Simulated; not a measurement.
# CdAg (Pm-3m): a soft mode frozen in, part 2 of 2

Which phase does CdAg (Pm-3m) fall into along its unstable mode, and how much energy does it gain?

DFT PBEsol, scalar-relativistic, plane waves, PAW; PAW set soft_1.

So far, highest frequency on the path or at a solved wavevector (cm⁻¹): step 2 (response at finite wavevector) 160. Also lowest frequency on the path (cm⁻¹): step 2 -17.0.

## Step 5: Energy along the mode, all amplitudes (two of the runs are shown above)

An imaginary frequency means negative curvature, so the energy should fall and then rise again as anharmonic terms take over.

Numbers from this step:

```yaml
depth_at_the_lowest_point_sampled: 0.362 meV/atom
largest_atomic_shift_at_that_point: 0.14 Å
```

Energy from the parent against largest atomic shift:

```csv
largest atomic shift (Å),energy from the parent (meV/atom)
0.000,0
0.040,-0.087
0.080,-0.286
0.140,-0.362
0.220,1.81
0.320,13.5
```

Displacement at unit largest shift by atom:

```csv
atom,x (Å),y (Å),z (Å),size
Cd1,0.000,0.621,0.621,0.878
Cd2,0.000,-0.621,-0.621,0.878
Ag3,0.000,0.707,0.707,1.000
Ag4,0.000,-0.707,-0.707,1.000
```

The lowest of the steps tried is at 0.14 Å, 0.362 meV/atom below the parent; the bottom of the well need not coincide with a step.

## Step 6: Relaxing from the distorted cell

Starting from the lowest point found, all atoms and the cell are let go, so that strain and other modes of the same symmetry can join in.

input.yaml reads:

```yaml
crystal:
  lattice:
    - [-3.3099760441, 0.0, 0.0]
    - [0.0, -3.3099760441, -3.3099760441]
    - [0.0, -3.3099760441, 3.3099760441]
  atoms:
    - { symbol: Cd, position: [0.5, -0.0262588167, 0.5] }
    - { symbol: Cd, position: [0.5, 0.5262588167, 0.0] }
    - { symbol: Ag, position: [1.0, 0.4700919439, 0.5] }
    - { symbol: Ag, position: [1.0, 0.0299080561, 0.0] }
kpoints:
  mp_grid: { grid: [12, 10, 10] }
hamiltonian:
  xc: pbesol
  pseudopotentials: { kind: paw, paw: { folder: soft_1 }, xc_functional: pbe }
scf:
  occupations: { method: methfessel_paxton, width: 0.2 }
output:
  forces: true
  stress: true
  eigenvalues: true
relax:
  adjacent_minimum: "off"
  f_tol: 0.002
  max_steps: 120
  cell: { stress_tol: 0.03 }
```

On the command line:

```console
$ dft run input.yaml --threads 4 --pin off --max-ram 10240MiB --backend cpu --events-out ev --progress --plain --runs-dir out
```

Numbers of over 12 decimals in the logs are rounded to 6 here.

Log:

```text
[...]
Crystal: 4 atoms, lattice volume = 72.528 Å³
Basis set: ecut = 420 eV, 1459 PW (Γ), exchange–correlation on 48×64×64 points (8 copies of the dense FFT grid, shifted against one another)
Bands: 47, of which v1, the nominal top of the filled ones, is band 39 counted from 1 (38 counted from 0)
Symmetry: 8 space group operations
[...]
k-points: 252 of 1200
[...]
SCF iter   1: F=—  HF=-31414.935412 eV  |F-HF|=—  |Δ(HF+E_count)|=         —  Δρ=9.27e-2  dr2=7.36e0  ethr=3.10e-3  ⟨swp⟩=5.6  Hψ=37908  notcnv=0  defer=66
[...]
SCF iter   8: F=-31413.190641 eV  HF=-31413.190642 eV  |F-HF|=4.59e-8  |Δ(HF+E_count)|=   5.69e-8  S|Δr|=    0.00e0  Δρ=8.93e-6  dr2=8.46e-8  ethr=1.28e-10  ⟨swp⟩=9.7  Hψ=54970  notcnv=0
SCF 1 converged in 8 iterations: F = -31413.190641 eV  dr2 = 8.46e-8
[...]
relax step   1: F+E_penalty+E_count = -31413.19064150 eV  Δ(F+E_penalty+E_count) = +0.000e0 eV  max|allowed force component| = 5.425e-3 eV/Å  Δτ_max = 0.0000 Å  P = -0.039 GPa  Ω = 72.528 Å³  (8 SCF iters, dr2 threshold 1.00e-7 eV, accepted)
Crystal: 4 atoms, lattice volume = 72.430 Å³
Basis set: ecut = 420 eV, 1451 PW (Γ), exchange–correlation on 48×64×64 points (8 copies of the dense FFT grid, shifted against one another)
[...]
iter 1 solved again at ethr=1.49e-7 eV; its pass at ethr=3.10e-3 eV (dr2=1.16e-4 eV) is discarded
[...]
SCF iter   4: F=-31413.193232 eV  HF=-31413.193232 eV  |F-HF|=1.73e-7  |Δ(HF+E_count)|=   7.81e-8  S|Δr|=    0.00e0  Δρ=1.89e-5  dr2=3.29e-7  ethr=5.13e-10  ⟨swp⟩=5.5  Hψ=44184  notcnv=0
SCF 2 converged in 4 iterations: F = -31413.193232 eV  dr2 = 3.29e-7
relax step   2: F+E_penalty+E_count = -31413.19323201 eV  Δ(F+E_penalty+E_count) = -2.591e-3 eV  max|allowed force component| = 5.752e-3 eV/Å  Δτ_max = 0.0016 Å  P = +0.054 GPa  Ω = 72.430 Å³  energy of the carried Pulay correction = +3.143e-5 eV  (4 SCF iters, dr2 threshold 4.00e-7 eV, accepted)
Crystal: 4 atoms, lattice volume = 72.217 Å³
Basis set: ecut = 420 eV, 1413 PW (Γ), exchange–correlation on 48×64×64 points (8 copies of the dense FFT grid, shifted against one another)
[...]
SCF iter   6: F=-31413.196970 eV  HF=-31413.196970 eV  |F-HF|=5.62e-8  |Δ(HF+E_count)|=   2.19e-7  S|Δr|=    0.00e0  Δρ=1.05e-5  dr2=9.39e-8  ethr=5.13e-10  ⟨swp⟩=5.5  Hψ=44252  notcnv=0
SCF 3 converged in 6 iterations: F = -31413.196970 eV  dr2 = 9.39e-8
relax step   3: F+E_penalty+E_count = -31413.19697012 eV  Δ(F+E_penalty+E_count) = -3.738e-3 eV  max|allowed force component| = 2.741e-2 eV/Å  Δτ_max = 0.0223 Å  P = +0.289 GPa  Ω = 72.217 Å³  energy of the carried Pulay correction = +9.977e-5 eV  (6 SCF iters, dr2 threshold 4.00e-7 eV, accepted)
[... from here on, the SCF cycles and remarks between the steps are left out ...]
relax step   4: F+E_penalty+E_count = -31413.19825729 eV  Δ(F+E_penalty+E_count) = -1.287e-3 eV  max|allowed force component| = 2.888e-2 eV/Å  Δτ_max = 0.0132 Å  P = +0.363 GPa  Ω = 72.159 Å³  energy of the carried Pulay correction = +1.183e-4 eV  (5 SCF iters, dr2 threshold 4.00e-7 eV, accepted)
relax step   5: F+E_penalty+E_count = -31413.21273072 eV  Δ(F+E_penalty+E_count) = -1.447e-2 eV  max|allowed force component| = 3.939e-2 eV/Å  Δτ_max = 0.1147 Å  P = +0.885 GPa  Ω = 71.654 Å³  energy of the carried Pulay correction = +2.815e-4 eV  (7 SCF iters, dr2 threshold 4.00e-7 eV, accepted)
relax step   6: F+E_penalty+E_count = -31413.21511405 eV  Δ(F+E_penalty+E_count) = -2.383e-3 eV  max|allowed force component| = 2.728e-2 eV/Å  Δτ_max = 0.0079 Å  P = -0.989 GPa  Ω = 73.114 Å³  energy of the carried Pulay correction = -1.868e-4 eV  (6 SCF iters, dr2 threshold 4.00e-7 eV, accepted)
relax step   7: F+E_penalty+E_count = -31413.21979054 eV  Δ(F+E_penalty+E_count) = -4.676e-3 eV  max|allowed force component| = 4.940e-3 eV/Å  Δτ_max = 0.0039 Å  P = +0.118 GPa  Ω = 72.225 Å³  energy of the carried Pulay correction = +9.707e-5 eV  (5 SCF iters, dr2 threshold 4.00e-7 eV, accepted)
relax step   8: F+E_penalty+E_count = -31413.21975036 eV  Δ(F+E_penalty+E_count) = +4.018e-5 eV  max|allowed force component| = 1.130e-2 eV/Å  Δτ_max = 0.0064 Å  P = -0.081 GPa  Ω = 72.375 Å³  energy of the carried Pulay correction = +4.901e-5 eV  (5 SCF iters, dr2 threshold 7.08e-8 eV, accepted)
relax step   9: F+E_penalty+E_count = -31413.21987015 eV  Δ(F+E_penalty+E_count) = -1.198e-4 eV  max|allowed force component| = 1.696e-3 eV/Å  Δτ_max = 0.0022 Å  P = +0.001 GPa  Ω = 72.316 Å³  energy of the carried Pulay correction = +6.788e-5 eV  (4 SCF iters, dr2 threshold 1.09e-7 eV, accepted)
relax step  10: F+E_penalty+E_count = -31413.21982513 eV  Δ(F+E_penalty+E_count) = +4.502e-5 eV  max|allowed force component| = 1.796e-3 eV/Å  Δτ_max = 0.0000 Å  P = -0.014 GPa  Ω = 72.316 Å³  stress off target by 4.20e-2 GPa  SCF on the basis re-selected at this cell (its energy is not comparable with the rows above)  (6 SCF iters)
relax step  11: F+E_penalty+E_count = -31413.21983270 eV  Δ(F+E_penalty+E_count) = -7.571e-6 eV  max|allowed force component| = 3.211e-4 eV/Å  Δτ_max = 0.0014 Å  P = -0.004 GPa  Ω = 72.308 Å³  energy of the carried Pulay correction = +2.255e-6 eV  (5 SCF iters, dr2 threshold 4.40e-9 eV, accepted)
[...]
SCF iter   4: F=-31413.219833 eV  HF=-31413.219833 eV  |F-HF|=7.28e-12  |Δ(HF+E_count)|=  7.28e-12  S|Δr|=    0.00e0  Δρ=1.61e-7  dr2=1.29e-11  ethr=1.00e-12  ⟨swp⟩=5.0  Hψ=50426  notcnv=0
SCF 12 converged in 4 iterations: F = -31413.219833 eV  dr2 = 1.29e-11
relax step  12: F+E_penalty+E_count = -31413.21983266 eV  Δ(F+E_penalty+E_count) = +4.584e-8 eV  max|allowed force component| = 3.191e-4 eV/Å  Δτ_max = 0.0000 Å  P = -0.004 GPa  Ω = 72.308 Å³  stress off target by 1.13e-2 GPa  SCF on the basis re-selected at this cell (its energy is not comparable with the rows above)  (4 SCF iters)
[...]
SCF converged after 4 iterations
[...]
Free energy (F): -31413.219833 eV
[...]
Internal energy: -31413.221951 eV  (E = F + TS)
E sigma→0 (E₀):  -31413.220362 eV
Entropy (-TS):   0.002118 eV (0.530 meV/atom)
Fermi energy:    17.062980 eV
[...]
--- Forces (eV/Å), atoms counted from 1 ---
  atom   1  Cd     0.00000000    -0.00031906    -0.00031906
  atom   2  Cd     0.00000000     0.00031906     0.00031906
  atom   3  Ag     0.00000000     0.00006702     0.00006702
  atom   4  Ag     0.00000000    -0.00006702    -0.00006702
  max |Σ_I F_I| component: 0.00e0 eV/Å
--- Stress (GPa, compression-positive) ---
        0.005652       0.000000       0.000000
        0.000000      -0.008598      -0.002677
        0.000000      -0.002677      -0.008598
  P = ⅓ Tr σ = -0.0038 GPa (-0.038 kbar)
--- Band table (eV; the first three rows and the last of 252) ---
  k-point 0: bands = [... 35 lower, 12.8289, 12.8864, 15.2497, 15.4382, 17.3382, 18.3038, 21.8579, 21.9018, ... 4 higher]
  k-point 1: bands = [... 35 lower, 12.8393, 12.8600, 14.6853, 15.5080, 17.3489, 18.9973, 21.5093, 21.5947, ... 4 higher]
  k-point 2: bands = [... 35 lower, 12.8498, 12.8858, 13.6755, 15.7231, 17.3574, 20.3525, 20.7758, 21.0707, ... 4 higher]
  k-point 251: bands = [... 35 lower, 13.1397, 15.7624, 15.7624, 15.9750, 15.9750, 18.7598, 18.7598, 19.3307, ... 4 higher]
--- Relaxed structure (10 steps of the walk, 10 accepted, 2 SCFs on fresh bases) ---
  F+E_penalty+E_count = -31413.21983266 eV   max|allowed force component| = 3.191e-4 eV/Å   (the final SCF, on the basis selected at the relaxed cell)
  cell:  # Å, volume = 72.3081 Å³
    - [-3.075462, 0, 0]
    - [0, -3.474437, -3.474437]
    - [0, -3.383470, 3.383470]
  atoms:
    - { symbol: Cd, position: [0.5, -0.055732, 0.5] }
    - { symbol: Cd, position: [0.5, 0.555732, 0.0] }
    - { symbol: Ag, position: [1.0, 0.438607, 0.5] }
    - { symbol: Ag, position: [1.0, 0.061393, 0.0] }
```

Run time: 74 s. Hardware: 4 threads of Intel Xeon Platinum 8488C (Sapphire Rapids), shared host; peak memory 0.92 GiB.

Step by step:

```csv
step,energy less that of the first step (eV),largest force component (eV/Å),pressure (GPa),volume (Å³)
1,0.0000,0.0054,-0.04,72.53
2,-0.0026,0.0058,0.05,72.43
3,-0.0063,0.0274,0.29,72.22
4,-0.0076,0.0289,0.36,72.16
5,-0.0221,0.0394,0.89,71.65
6,-0.0245,0.0273,-0.99,73.11
7,-0.0291,0.0049,0.12,72.23
8,-0.0291,0.0113,-0.08,72.37
9,-0.0292,0.0017,0.00,72.32
10*,-0.0292,0.0018,-0.01,72.32
11,-0.0292,0.0003,0.00,72.31
12*,-0.0292,0.0003,0.00,72.31
```

Relaxation steps marked * repeat the geometry before them on a plane-wave basis chosen anew for their cell, so energy and pressure can jump there.

Forces are held to the 8 operations that the run works with; a distortion that breaks them can't arise in this run.

```csv
cell as run,before,after,change
a (Å),3.310,3.075,-7.1 %
b (Å),4.681,4.914,+5.0 %
c (Å),4.681,4.785,+2.2 %
volume (Å³/atom),18.13,18.08,-0.3 %
```

The atoms that moved most (Å, as changes of fractional coordinates times the final cell):

```csv
atom,dx,dy,dz,length
Ag4,0.000,-0.109,-0.109,0.155
Ag3,0.000,0.109,0.109,0.155
Cd1,0.000,0.102,0.102,0.145
Cd2,0.000,-0.102,-0.102,0.145
```

Final coordinates:

```cif
data_structure
_symmetry_space_group_name_H-M 'P 1'
_symmetry_Int_Tables_number 1
_cell_length_a 3.0755
_cell_length_b 4.9136
_cell_length_c 4.7849
_cell_angle_alpha 90.000
_cell_angle_beta 90.000
_cell_angle_gamma 90.000
_cell_volume 72.31
loop_
_atom_site_label
_atom_site_type_symbol
_atom_site_fract_x
_atom_site_fract_y
_atom_site_fract_z
_atom_site_occupancy
Cd1 Cd 0.50000 0.94427 0.50000 1
Cd2 Cd 0.50000 0.55573 0.00000 1
Ag3 Ag 0.00000 0.43861 0.50000 1
Ag4 Ag 0.00000 0.06139 0.00000 1
```

This step gave:

| Quantity | Value |
| --- | --- |
| pressure | -0.003848 GPa |
| volume per atom | 18.08 Å³ |

The distorted start has space group Pmma; the relaxation ends in Pmma.

## Step 7: The new phase in its own primitive cell

The relaxed structure is symmetrised, reduced to its primitive cell and relaxed tightly, as its phonons need.

input.yaml, the sections that differ from step 6:

```yaml
crystal:
  lattice:
    - [4.7849488647, 0.0, 0.0]
    - [0.0, 3.0754617135, 0.0]
    - [0.0, 0.0, 4.913596427]
  atoms:
    - { symbol: Cd, position: [0.25, 0.5, 0.6942682625] }
    - { symbol: Cd, position: [0.75, 0.5, 0.3057317375] }
    - { symbol: Ag, position: [0.25, 0.0, 0.1886069625] }
    - { symbol: Ag, position: [0.75, 0.0, 0.8113930375] }
kpoints:
  mp_grid: { grid: [10, 14, 8] }
relax:
  adjacent_minimum: "off"
  f_tol: 0.001
  max_steps: 60
  cell: { stress_tol: 0.01 }
# hamiltonian, scf, output: as in step 6
```

Log:

```text
[...]
Crystal: 4 atoms, lattice volume = 72.308 Å³
Basis set: ecut = 420 eV, 1409 PW (Γ), exchange–correlation on 64×48×72 points (8 copies of the dense FFT grid, shifted against one another)
Bands: 47, of which v1, the nominal top of the filled ones, is band 39 counted from 1 (38 counted from 0)
Symmetry: 8 space group operations
[...]
k-points: 240 of 1120
[...]
--- Relaxed structure (5 steps of the walk, 5 accepted, 1 SCFs on fresh bases) ---
[...]
cell:  # Å, volume = 72.3233 Å³
    - [4.785354, 0, 0]
    - [0, 3.057030, 0]
    - [0, 0, 4.943839]
  atoms:
    - { symbol: Cd, position: [0.25, 0.5, 0.691659] }
    - { symbol: Cd, position: [0.750000, 0.5, 0.308341] }
    - { symbol: Ag, position: [0.25, 0, 0.185730] }
    - { symbol: Ag, position: [0.750000, 0, 0.814270] }
[key lines of the parts left out:]
SCF converged after 6 iterations
Free energy (F): -31413.204361 eV
Fermi energy:    17.027654 eV
P = ⅓ Tr σ = -0.0025 GPa (-0.025 kbar)
```

The job ended after 36 s (4 threads; peak memory 0.89 GiB; 2.3 min of CPU time).

Relaxation path:

```csv
step,energy less that of the first step (eV),largest force component (eV/Å),pressure (GPa),volume (Å³)
1,0.0000,0.0021,0.06,72.31
2,-0.0003,0.0050,-0.06,72.39
3,-0.0004,0.0025,0.08,72.28
4,-0.0005,0.0008,0.02,72.31
5,-0.0005,0.0004,0.00,72.32
6*,-0.0005,0.0004,0.00,72.32
```

Relaxation steps marked * repeat the geometry before them on a plane-wave basis chosen anew for their cell, so energy and pressure can jump there.

Forces are held to the 8 operations that the run works with; a distortion that breaks them can't arise in this run.

```csv
"conventional cell, symmetrised",before,after,change
a (Å),4.785,4.785,+0.0 %
b (Å),3.075,3.057,-0.6 %
c (Å),4.914,4.944,+0.6 %
volume (Å³/atom),18.08,18.08,+0.0 %
```

The atoms that moved most (Å, as changes of fractional coordinates times the final cell):

```csv
atom,dx,dy,dz,length
Ag4,0.000,0.000,0.014,0.014
Ag3,0.000,0.000,-0.014,0.014
Cd1,0.000,0.000,-0.013,0.013
Cd2,0.000,0.000,0.013,0.013
```

Final coordinates:

```xyz
4
Lattice="4.7854 0.0000 0.0000 0.0000 3.0570 0.0000 0.0000 0.0000 4.9438" Properties=species:S:1:pos:R:3 pbc="T T T"
Cd    1.1963    1.5285    3.4195
Cd    3.5890    1.5285    1.5244
Ag    1.1963    0.0000    0.9182
Ag    3.5890    0.0000    4.0256
```

Numbers from this step:

| Property | Result |
| --- | --- |
| pressure | -0.002511 GPa |

The largest force component left is 0.42 meV/Å and the pressure is -0.003 GPa, within the tolerances set. The cell now holds 18.08 Å³/atom.

## Step 8: Modes of the new phase, k-mesh 10×14×8

A relaxed structure may still be a saddle point, so its zone-centre modes are computed. No field response is asked, since the mesh shows no gap.

input.yaml, the sections that differ from step 7:

```yaml
crystal:
  lattice:
    - [4.7853541194, 0.0, 0.0]
    - [0.0, 3.0570298697, 0.0]
    - [0.0, 0.0, 4.9438392967]
  atoms:
    - { symbol: Cd, position: [0.25, 0.5, 0.6916590247] }
    - { symbol: Cd, position: [0.75, 0.5, 0.3083409753] }
    - { symbol: Ag, position: [0.25, 0.0, 0.1857297744] }
    - { symbol: Ag, position: [0.75, 0.0, 0.8142702256] }
output:
  eigenvalues: true
phonons:
  method: dfpt
# kpoints, hamiltonian, scf: as in step 7
# relax: removed
```

Log:

```text
zone centre: on kpoints.mp_grid the ground state, and the responses unless they are solved on pairs of k-points, stand on 240 of the mesh's 1120 k-points, reduced under 4 symmetry operations, with k and −k counted as one. Each operation leaves every solved displacement unchanged or reverses it
[...]
Crystal: 4 atoms, lattice volume = 72.323 Å³
Basis set: ecut = 420 eV, 1413 PW (Γ), exchange–correlation on 64×48×72 points (8 copies of the dense FFT grid, shifted against one another)
Bands: 47, of which v1, the nominal top of the filled ones, is band 39 counted from 1 (38 counted from 0)
Symmetry: 8 space group operations
k-points: 240 of 1120 (irreducible under 4 space group operations, time reversal used)
[...]
SCF iter   1: F=—  HF=-31414.974990 eV  |F-HF|=—  |Δ(HF+E_count)|=         —  Δρ=9.37e-2  dr2=7.60e0  ethr=3.10e-3  ⟨swp⟩=5.8  Hψ=36365  notcnv=0  defer=60
[...]
SCF iter  13: F=-31413.204361 eV  HF=-31413.204361 eV  |F-HF|=0.00e0  |Δ(HF+E_count)|=  7.28e-12  S|Δr|=    0.00e0  Δρ=2.52e-8  dr2=5.41e-13  ethr=1.00e-12  ⟨swp⟩=5.0  Hψ=39116  notcnv=0
SCF 1 converged in 13 iterations: F = -31413.204361 eV  dr2 = 5.41e-13
[...]
DFPT response loops at Γ: preconditioner auto → Kerker (q_TF=auto, 2.763 Å⁻¹) (partly filled bands, converged f_vac=0.000); β = 1.00, the filter's whole step (`scf.mixing.beta` (0.50) is not read by the response loops under this deck's `scf.mixing.preconditioner`; to damp them name `kerker` or `kerker_dos`, under which they read `scf.mixing.beta`, and type it under 1.00, their step now; both keys bind the ground state too); Broyden in place of MSR1
SCF converged after 13 iterations
[...]
Free energy (F): -31413.204361 eV
[...]
Internal energy: -31413.205391 eV  (E = F + TS)
E sigma→0 (E₀):  -31413.204619 eV
Entropy (-TS):   0.001029 eV (0.257 meV/atom)
Fermi energy:    17.027653 eV
[...]
--- Band table (eV; the first three rows and the last of 240) ---
  k-point 0: bands = [... 35 lower, 12.8360, 12.8991, 15.2450, 15.4126, 17.2021, 18.2907, 21.8404, 21.8879, ... 4 higher]
  k-point 1: bands = [... 35 lower, 12.7977, 12.9023, 14.4664, 15.5109, 18.2132, 18.4543, 21.3451, 21.4265, ... 4 higher]
  k-point 2: bands = [... 35 lower, 12.7063, 12.9098, 13.2984, 16.1817, 18.3615, 19.8744, 20.4230, 20.9471, ... 4 higher]
  k-point 239: bands = [... 35 lower, 13.1508, 15.7864, 15.7864, 16.0154, 16.0154, 18.7741, 18.7741, 19.3633, ... 4 higher]
--- Phonons (Γ-DFPT): 6 representative perturbations + reference, on 240 of 1120 k-points (Σ response iterations 18) ---
  k mesh reduced under 4 symmetry operations, with k and −k counted as one. Each operation leaves every solved displacement unchanged or reverses it
  ASR residual: 6.116e-5 → 0.000e0 eV/Å²; symmetrization residual: 3.763e-5 eV/Å²
  ASR residual per site (eV/Å²): 3.59e-5 3.59e-5 6.12e-5 6.12e-5
  Γ frequencies (cm⁻¹): 0.00 0.00 0.00 54.44 59.39 82.29 85.28 112.99 126.97 139.20 156.87 161.63
  non-analytic LO–TO correction: not included (Born effective charges unavailable; polar crystals: no LO–TO splitting at Γ)
```

Wall time 80 s (4 threads); peak memory 2.3 GiB.

This step gave:

```yaml
sum_rule_residual_before_enforcement: 6.12e-5 eV/Å²
point_group: mmm
highest_optical_mode_at_the_zone_centre_no_lo_to_term: 161.6 cm⁻¹
lowest_optical_zone_centre_mode: 54.44 cm⁻¹
```

Patterns of degenerate modes are one choice out of their space. The modes at Γ (shares of kinetic energy by element, %):

```csv
mode,frequency (cm⁻¹),symmetry,Cd %,Ag %
1,0.0,acoustic,51,49
2,0.0,acoustic,51,49
3,0.0,acoustic,51,49
4,54.4,Ag,48,52
5,59.4,B2g,46,54
6,82.3,B3g,99,1
7,85.3,B3g,1,99
8,113.0,B2u,49,51
9,127.0,B3u,49,51
10,139.2,B1u,49,51
11,156.9,Ag,52,48
12,161.6,B2g,54,46
```

Displacements in mode 4 (54.4 cm⁻¹), the largest set to 1:
```
Cd1  0.00  0.00 -0.93
Cd2  0.00  0.00  0.93
Ag3  0.00  0.00 -1.00
Ag4  0.00  0.00  1.00
```

Displacements in mode 11 (156.9 cm⁻¹), the largest set to 1:
```
Cd1  0.00  0.00 -1.00
Cd2  0.00  0.00  1.00
Ag3  0.00  0.00  0.97
Ag4  0.00  0.00 -0.97
```

Before it was imposed, the acoustic sum rule was missed by 6.1e-5 eV/Å². Small misses are needed for a sound result but don't prove that mesh and cutoff are converged. The lowest optical mode is real, 54.4 cm⁻¹.

## Step 9: What came out

```yaml
unstable_mode_of_the_parent: q = (0, -0.5, -0.5), 17i cm⁻¹
depth_at_the_lowest_point_sampled: 0.362 meV/atom
largest_atomic_shift_at_that_point: 0.14 Å
space_group_reached_within_0p01_a: Pmma
energy_gained_over_the_parent_first_relaxation_on_the_mesh_of_the_frozen_mode: 7.69 meV/atom
volume_per_atom_phase_reached: 18.1 Å³
lowest_optical_zone_centre_mode_phase_reached: 54.4 cm⁻¹
highest_optical_mode_at_the_zone_centre_no_lo_to_term_phase_reached: 162 cm⁻¹
```

Along this mode the structure falls into Pmma, 7.69 meV/atom below the parent. At the parent's cell the well is 0.362 meV/atom deep on the steps tried, with its lowest point at a shift of 0.14 Å. Relaxing atoms and cell changes the gain by +7.33 meV/atom against the lowest step (energies at zero smearing). Most of the total comes from this relaxation. The new phase has no imaginary mode at the zone centre of its cell; other wavevectors were not checked. How so shallow a well moves with the k mesh was not tested. Of the 3 patterns followed to their end from this parent, this one reaches the lowest energy. Each path keeps the symmetry of its pattern, so a lower phase may lie along a pattern not tried. With no gap, or one that is small against the smearing, the frequencies hang on the k mesh and the smearing, most of all near Kohn anomalies. The phonon runs are without spin polarisation, although the cell has an odd electron count. The PAW files were made for PBE and serve the other functionals too. A phonon run warned that its eigensolver left some bands unconverged in a pass.

[Logs are printed without paths, hosts, clocks, repeated set-up lines and the standing remarks that a program may print on its own settings, such as how far it seeks lower states.]

[Hosts, paths, dates, database ids (printed as entryN), source tags and the programs' standing remarks are cut or masked in the printed files.]
